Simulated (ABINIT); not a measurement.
# A GW chain in ABINIT: SnS2 (Berndtite-2T)

Wanted: ground state, empty states, screening and self-energy for SnS2 (Berndtite-2T).

Calculated with ABINIT 10.8.3; PBE and many-body steps on it, plane waves.

This is a report of a sequence of runs, with most program output left out.

The database entry behind the starting cell differs from later determinations by our own check (c about 0.5 % short), so it need not match the best structure at ambient conditions.

### 1. The starting structure

It takes space group P-3m1 (No. 164, trigonal). Conventional cell: a = 3.639 Å, b = 3.639 Å, c = 5.868 Å, α = 90.00°, β = 90.00°, γ = 120.00°. Nearest to Sn lie 6 S at 2.56 Å. S has 3 Sn at 2.56 Å nearest. Farther neighbours and most contacts between anions are not listed.

The cell and positions come from the Crystallography Open Database and are kept as given unless a step says otherwise.

### 2. Ground state

This step: ABINIT 10.8.3; DFT, PBE, plane waves, norm-conserving pseudopotentials.

The ground-state density comes first.

run.abi

```
acell 3*1.0 Angstrom
rprim 
  3.639000000016 -0.000000000004 0.000000000000
  -1.819500000005 3.151466444388 0.000000000000
  0.000000000000 0.000000000000 5.868000000000
ntypat 2
znucl 50 16
natom 3
typat 1 2 2
xred 
  0.000000000000 0.000000000000 0.000000000000
  0.333333333333 0.666666666667 0.250000000000
  0.666666666667 0.333333333333 0.750000000000
pp_dirpath "pseudos"
pseudos "Sn.upf, S.upf"
ecut 38
ngkpt 6 6 4
nshiftk 1
shiftk 0 0 0
kptopt 1
chksymbreak 0
nband 22
occopt 1
tolvrs 1e-10
nstep 60
prtwf 0
indata_prefix "in"
outdata_prefix "out"
tmpdata_prefix "tmp"
```

Command:

```
> OMP_NUM_THREADS=1 mpirun -n 4 abinit run.abi > log
```

Elapsed: 31 s, on 4 MPI ranks of Arm Neoverse V1, shared host; peak memory 0.36 GiB; 2 min of CPU time.

Numbers from this step:

| Property | Result |
| --- | --- |
| total energy | -6628.9266 eV |
| gap | 1.461 eV |
| k of the valence top | 0, 0, 0 |
| k of the conduction bottom | 0.5, 0, 0.25 |
| least direct gap | 1.946 eV |
| pressure | -1.058 GPa |

The gap is indirect, with the least direct gap 0.49 eV higher.

The cutoff was set for levels, not for stress, so the pressure can be off by some GPa.

### 3. Bands along the symmetry lines

The cheap functional maps the bands first; the places of the edges decide which points the dearer methods must see.

run.abi

```
acell 3*1.0 Angstrom
rprim 
  3.639000000016 -0.000000000004 0.000000000000
  -1.819500000005 3.151466444388 0.000000000000
  0.000000000000 0.000000000000 5.868000000000
ntypat 2
znucl 50 16
natom 3
typat 1 2 2
xred 
  0.000000000000 0.000000000000 0.000000000000
  0.333333333333 0.666666666667 0.250000000000
  0.666666666667 0.333333333333 0.750000000000
pp_dirpath "pseudos"
pseudos "Sn.upf, S.upf"
ecut 38
iscf -2
irdden 1
kptopt 0
nkpt 75
kpt 
  0.00000000 0.00000000 0.00000000
  0.06250000 0.00000000 0.00000000
  0.12500000 0.00000000 0.00000000
  0.18750000 0.00000000 0.00000000
  0.25000000 0.00000000 0.00000000
  0.31250000 0.00000000 0.00000000
  0.37500000 0.00000000 0.00000000
  0.43750000 0.00000000 0.00000000
  0.50000000 0.00000000 0.00000000
  0.47916667 0.04166667 0.00000000
  0.45833333 0.08333333 0.00000000
  0.43750000 0.12500000 0.00000000
  0.41666666 0.16666666 0.00000000
  0.39583333 0.20833333 0.00000000
  0.37500000 0.25000000 0.00000000
  0.35416666 0.29166666 0.00000000
  0.33333333 0.33333333 0.00000000
  0.29166666 0.29166666 0.00000000
  0.25000000 0.25000000 0.00000000
  0.20833333 0.20833333 0.00000000
  0.16666666 0.16666666 0.00000000
  0.12500000 0.12500000 0.00000000
  0.08333333 0.08333333 0.00000000
  0.04166667 0.04166667 0.00000000
  0.00000000 0.00000000 0.00000000
  0.00000000 0.00000000 0.06250000
  0.00000000 0.00000000 0.12500000
  0.00000000 0.00000000 0.18750000
  0.00000000 0.00000000 0.25000000
  0.00000000 0.00000000 0.31250000
  0.00000000 0.00000000 0.37500000
  0.00000000 0.00000000 0.43750000
  0.00000000 0.00000000 0.50000000
  0.06250000 0.00000000 0.50000000
  0.12500000 0.00000000 0.50000000
  0.18750000 0.00000000 0.50000000
  0.25000000 0.00000000 0.50000000
  0.31250000 0.00000000 0.50000000
  0.37500000 0.00000000 0.50000000
  0.43750000 0.00000000 0.50000000
  0.50000000 0.00000000 0.50000000
  0.47916667 0.04166667 0.50000000
  0.45833333 0.08333333 0.50000000
  0.43750000 0.12500000 0.50000000
  0.41666666 0.16666666 0.50000000
  0.39583333 0.20833333 0.50000000
  0.37500000 0.25000000 0.50000000
  0.35416666 0.29166666 0.50000000
  0.33333333 0.33333333 0.50000000
  0.29166666 0.29166666 0.50000000
  0.25000000 0.25000000 0.50000000
  0.20833333 0.20833333 0.50000000
  0.16666666 0.16666666 0.50000000
  0.12500000 0.12500000 0.50000000
  0.08333333 0.08333333 0.50000000
  0.04166667 0.04166667 0.50000000
  0.00000000 0.00000000 0.50000000
  0.50000000 0.00000000 0.50000000
  0.50000000 0.00000000 0.43750000
  0.50000000 0.00000000 0.37500000
  0.50000000 0.00000000 0.31250000
  0.50000000 0.00000000 0.25000000
  0.50000000 0.00000000 0.18750000
  0.50000000 0.00000000 0.12500000
  0.50000000 0.00000000 0.06250000
  0.50000000 0.00000000 0.00000000
  0.33333333 0.33333333 0.50000000
  0.33333333 0.33333333 0.43750000
  0.33333333 0.33333333 0.37500000
  0.33333333 0.33333333 0.31250000
  0.33333333 0.33333333 0.25000000
  0.33333333 0.33333333 0.18750000
  0.33333333 0.33333333 0.12500000
  0.33333333 0.33333333 0.06250000
  0.33333333 0.33333333 0.00000000
istwfk *1
nband 27
nbdbuf 5
tolwfr 1e-07
nstep 50
prtwf 0
prtvol 0
indata_prefix "in"
outdata_prefix "out"
tmpdata_prefix "tmp"
```

Elapsed: 41 s, on 4 MPI ranks; peak memory 0.42 GiB; 2.7 min of CPU time.

Numbers from this step:

- gap: 1.418 eV
- k of the valence top: 0.0417, 0.0417, 0
- k of the conduction bottom: 0.5, 0, 0.3125
- least direct gap: 1.946 eV

The gap is 1.418 eV, −0.043 eV from the run before at this level.

The electronic bands at the labelled points (eV, zero at the top of the highest filled band):

```tsv
point	band 14	band 15	band 16	band 17	band 18	band 19	band 20	band 21
Γ	-0.67	-0.39	-0.39	-0.01	1.96	3.65	5.43	5.43
halfway	-2.21	-1.90	-0.20	-0.17	2.61	4.70	6.16	6.31
M	-2.78	-2.59	-1.06	-0.32	1.71	4.47	5.91	6.11
halfway	-3.22	-2.74	-1.21	-1.11	2.10	5.81	6.07	6.77
K	-3.61	-3.26	-1.44	-1.44	2.03	6.98	6.98	7.74
halfway	-3.33	-1.31	-1.19	-0.17	2.78	5.72	5.78	6.45
Γ	-0.67	-0.39	-0.39	-0.01	1.96	3.65	5.43	5.43
halfway	-0.72	-0.72	-0.32	-0.32	2.65	3.69	5.29	5.29
A	-0.75	-0.75	-0.25	-0.25	3.12	3.73	5.16	5.16
halfway	-1.75	-1.64	-1.34	-0.42	2.35	5.14	6.28	6.41
L	-2.43	-1.84	-0.76	-0.67	1.49	4.69	5.53	6.35
halfway	-3.48	-2.62	-0.59	-0.41	2.37	5.20	5.92	6.28
H	-4.13	-3.64	-0.37	-0.37	3.07	5.36	5.36	7.09
halfway	-2.65	-1.77	-0.88	-0.78	2.77	5.35	6.35	6.43
A	-0.75	-0.75	-0.25	-0.25	3.12	3.73	5.16	5.16
jump to L	-2.43	-1.84	-0.76	-0.67	1.49	4.69	5.53	6.35
halfway	-2.52	-2.39	-0.74	-0.49	1.45	4.56	6.23	6.50
M	-2.78	-2.59	-1.06	-0.32	1.71	4.47	5.91	6.11
jump to H	-4.13	-3.64	-0.37	-0.37	3.07	5.36	5.36	7.09
halfway	-3.90	-3.45	-0.89	-0.89	2.52	6.10	6.10	7.43
K	-3.61	-3.26	-1.44	-1.44	2.03	6.98	6.98	7.74
```

### 4. Empty states on the mesh, 3×3×2 mesh, 176 bands

The sums over transitions need many empty states on a uniform mesh; this step solves for them.

run.abi

```
acell 3*1.0 Angstrom
rprim 
  3.639000000016 -0.000000000004 0.000000000000
  -1.819500000005 3.151466444388 0.000000000000
  0.000000000000 0.000000000000 5.868000000000
ntypat 2
znucl 50 16
natom 3
typat 1 2 2
xred 
  0.000000000000 0.000000000000 0.000000000000
  0.333333333333 0.666666666667 0.250000000000
  0.666666666667 0.333333333333 0.750000000000
pp_dirpath "pseudos"
pseudos "Sn.upf, S.upf"
ecut 38
ngkpt 3 3 2
nshiftk 1
shiftk 0 0 0
kptopt 1
chksymbreak 0
iscf -2
irdden 1
istwfk *1
nband 176
nbdbuf 16
tolwfr 1e-09
nstep 60
prtvol 0
indata_prefix "in"
outdata_prefix "out"
tmpdata_prefix "tmp"
```

The job ended after 72 s (4 MPI ranks; peak memory 0.37 GiB).

Numbers from this step:

* gap: 1.903 eV
* k of the valence top: 0, 0, 0
* k of the conduction bottom: 0.3333, 0, 0.5
* least direct gap: 1.967 eV
* k points computed: 6
* lowest point of the top converged band, above the valence top: 85.4321 eV

On this mesh the gap is 1.903 eV. The earlier step found 1.461 eV, so this mesh misses an edge.

### 5. Screening, 3×3×2 mesh, 160 bands, screening to 130.6 eV

The RPA dielectric matrix is built and inverted for each q.

This step: RPA screening on PBE, plane waves, norm-conserving pseudopotentials.

run.abi: that of step 4 with these lines changed.

```diff
@@ -21,10 +21,11 @@
 chksymbreak 0
-iscf -2
-irdden 1
 istwfk *1
-nband 176
-nbdbuf 16
-tolwfr 1e-09
-nstep 60
-prtvol 0
+occopt 1
+irdwfk 1
+optdriver 3
+nband 160
+ecuteps 4.8
+inclvkb 2
+awtr 1
+symchi 1
 indata_prefix "in"
```

Run time: 37 s. Hardware: 4 MPI ranks; peak memory 0.94 GiB.

Numbers from this step:

```
ε∞ with local fields, on this mesh, along the program's q direction : 11.04
the same without local fields                                       : 12.84
plasma frequency                                                    : 26.39 eV
plane waves in the screening matrix                                 : 245
```

Local fields lower ε∞ by 14 %. On a Γ-centred mesh this coarse the value itself is usually too large, while a short band sum pulls it down.

### 6. Self-energy, 3×3×2 mesh, 160 bands, screening to 130.6 eV

The self-energy is evaluated for the states that the input lists, and the levels follow from it, in one-shot runs by the linearised quasiparticle equation.

This step: G0W0 on PBE, plane waves, norm-conserving pseudopotentials.

run.abi: that of step 5 with these lines changed.

```diff
@@ -24,8 +24,25 @@
 irdwfk 1
-optdriver 3
+optdriver 4
 nband 160
+gwcalctyp 0
+ecutsigx 38
+symsigma 1
+nkptgw 6
+kptgw 
+  0.0000000000 0.0000000000 0.0000000000
+  0.3333333333 0.0000000000 0.0000000000
+  0.3333333333 0.3333333333 0.0000000000
+  0.0000000000 0.0000000000 0.5000000000
+  0.3333333333 0.0000000000 0.5000000000
+  0.3333333333 0.3333333333 0.5000000000
+bdgw 
+  12 21
+  12 21
+  12 21
+  12 21
+  12 21
+  12 21
 ecuteps 4.8
-inclvkb 2
-awtr 1
-symchi 1
+irdscr 1
+ppmodel 1
 indata_prefix "in"
```

Run time: 71 s. Hardware: 4 MPI ranks; peak memory 0.93 GiB.

Numbers from this step:

* G0W0 gap on the mesh: 2.801 eV
* starting gap on the mesh: 1.903 eV
* k of the valence top: 0, 0, 0
* k of the conduction bottom: 0.3333, 0, 0.5
* Z at the valence top: 0.773
* Z at the conduction bottom: 0.796
* least direct G0W0 gap on the computed points: 2.897 eV

The gap on the mesh goes from 1.90 eV to 2.80 eV, a correction of +0.90 eV. The start differs from the 1.46 eV found before because the two sample other k points.

Limits: finite bands, cutoff and mesh; no spin-orbit coupling; coarse k mesh. v1 is the top filled band, c1 the lowest empty one. The levels before and after the correction (eV, zero at the valence-band top of each column):

```tsv
	conduction bottom	valence top
Kohn-Sham	1.90	0.00
G0W0	2.80	0.00
```

```tsv
	level	energy (eV)
Kohn-Sham	Γ v3-v2	-0.386
Kohn-Sham	Γ v1	0.000
Kohn-Sham	Γ c1	1.967
Kohn-Sham	Γ c2	3.654
Kohn-Sham	Γ c3	5.434
Kohn-Sham	(0.333 0 0.5) v3	-1.805
Kohn-Sham	(0.333 0 0.5) v2	-1.070
Kohn-Sham	(0.333 0 0.5) v1	-0.541
Kohn-Sham	(0.333 0 0.5) c1	1.903
Kohn-Sham	(0.333 0 0.5) c2	4.980
Kohn-Sham	(0.333 0 0.5) c3	6.070
G0W0	Γ v3-v2	-0.361
G0W0	Γ v1	0.000
G0W0	Γ c1	2.897
G0W0	Γ c2	4.494
G0W0	Γ c3	6.458
G0W0	(0.333 0 0.5) v3	-1.860
G0W0	(0.333 0 0.5) v2	-1.140
G0W0	(0.333 0 0.5) v1	-0.544
G0W0	(0.333 0 0.5) c1	2.801
G0W0	(0.333 0 0.5) c2	5.802
G0W0	(0.333 0 0.5) c3	6.943
```

### 7. Where the time went

Times are wall times on 4 MPI ranks of Arm Neoverse V1, shared host, good to a factor of about two.

```tsv
step	time	share	memory (GiB)
ground state	31 s	12 %	0.36
bands along the symmetry lines	41 s	16 %	0.42
empty states on the mesh	72 s	29 %	0.37
screening	37 s	15 %	0.94
self-energy	71 s	28 %	0.93
```

### 8. Outcome

```
PBE gap                              : 1.42 eV, indirect
G0W0 gap on the mesh                 : 2.80 eV
G0W0 gap over the zone (rigid shift) : 2.32 eV
GW settings                          : 3×3×2 mesh, 160 bands, screening to 130.6 eV, Godby-Needs plasmon pole
known limits                         : not at the basis limit; no spin-orbit coupling; coarse k mesh
```

In words: G0W0 moves the gap on the mesh from 1.90 eV to 2.80 eV (+0.90 eV), with Z of 0.77 and 0.80 at the edges. The mesh misses the band edges by 0.49 eV in all; a rigid shift gives 2.32 eV for the zone. Local fields lower the RPA ε∞ on this mesh from 12.84 to 11.04; a Γ-centred mesh this coarse tends to raise both, most where the direct gap is narrow, while a short band sum lowers them. Bands and cutoff are finite, so the gap is not at the basis limit. The miss can reach some tenths of an eV and take either sign; the mesh is an error of its own. A denser mesh or path gives a starting gap of 1.42 eV: the GW mesh misses a band edge, so its gaps are not the fundamental one. The 3×3×2 mesh is coarse for this cell, which bears on the long-range parts of exchange and screening. The many-body steps are scalar-relativistic: spin-orbit coupling is not in them.

[Paths, hosts, dates, memory and timing lines, banners, echoed tables and standing remarks are left out of the program output.]

[Logs are printed without paths, hosts, clocks, repeated set-up lines and the standing remarks that a program may print on its own settings, such as how far it seeks lower states.]

[Runs of the session that timed out or met a known fault of the program may be left out.]

[Hosts, paths, dates, database ids (printed as entryN), source tags and the programs' standing remarks are cut or masked in the printed files.]

[G0W0 gaps are taken among the corrected bands and points alone; a level outside them can change the order at an edge.]

[Where the unnamed code stands beside ABINIT at settings called matched, ABINIT's density can come from a denser mesh and the files from another edition; pairs whose starting gaps differed by over 0.03 eV were left out, so agreement reads better than it is.]
